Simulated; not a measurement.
## CdI2 (P-3m1): least direct gap against volume

The cell of CdI2 (P-3m1) is scaled evenly and the response computed anew at each volume, on one mesh. The atoms keep their fractional positions.

The structure is trigonal, space group P-3m1 (No. 164). Conventional cell: a = 4.244 Å, b = 4.244 Å, c = 6.859 Å, α = 90.00°, β = 90.00°, γ = 120.00°. I on site d has 3 Cd at 2.99 Å as nearest neighbours. Around Cd on site a lie 6 I at 2.99 Å.

Method: PBEsol, independent particles, k-mesh 6×6×4 with interpolation inside its cells, Gaussian parameter 0.1 eV.

Launch of the response step: `dft run input.yaml --threads 4 --pin off --max-ram 8192MiB --backend cpu --events-out ev --progress --plain --runs-dir out`. The series took 9.8 min in all, on 4 threads of Intel(R) Xeon(R) Processor @ 2.50GHz (Skylake/Cascade Lake), with other jobs on the host.

```tsv
V/V₀	V (Å³, primitive cell)	least direct gap (eV)
0.94	100.57	2.727
0.96	102.71	?
0.98	104.85	2.590
1.00	106.99	2.514
1.02	109.13	2.442
1.04	111.27	2.373
1.06	113.41	2.308
```

For small changes the quantity should be close to linear in ln V.

Working, on the rows shown:

| x = ln(V/V₀) | y = least direct gap |
| --- | --- |
| -0.0618754 | 2.727 |
| -0.0202027 | 2.59 |
| 0 | 2.514 |
| 0.0198026 | 2.442 |
| 0.0392207 | 2.373 |
| 0.0582689 | 2.308 |

Means: x̄ = 0.005869, ȳ = 2.4923. Σ(x − x̄)(y − ȳ) = -0.03291, Σ(x − x̄)² = 0.009356. Slope = -0.03291 / 0.009356 = -3.518; intercept = ȳ − slope · x̄ = 2.513. The line misses the rows shown by at most 0.006 eV.

Task: What does the fit predict for the withheld row, and how well does it do?

Result: At x = -0.040822 the line gives y = 2.6566 eV. The run gave 2.670 eV, so the interpolation is off by 0.013 eV, 3 % of the range in the table.

Between the rows on either side of x = 0 the slope is (2.442 − 2.59) / (0.019803 − (-0.020203)) = -3.7. That is a volume deformation potential of -3.7 eV: the least direct gap on this mesh widens by 37 meV for each per cent of compression. The slopes between neighbouring rows jump (-2.7, -3.9, -3.8, -3.6, -3.6, -3.4), which marks a change of the band edge or numerical noise, so this slope is rough. The cell comes from an older database entry, whose edges can be off by a per cent or so. PBEsol gaps are as a rule too small. Spin-orbit coupling is left out.

[Logs are printed without paths, hosts, clocks, repeated set-up lines and the standing remarks that a program may print on its own settings, such as how far it seeks lower states.]
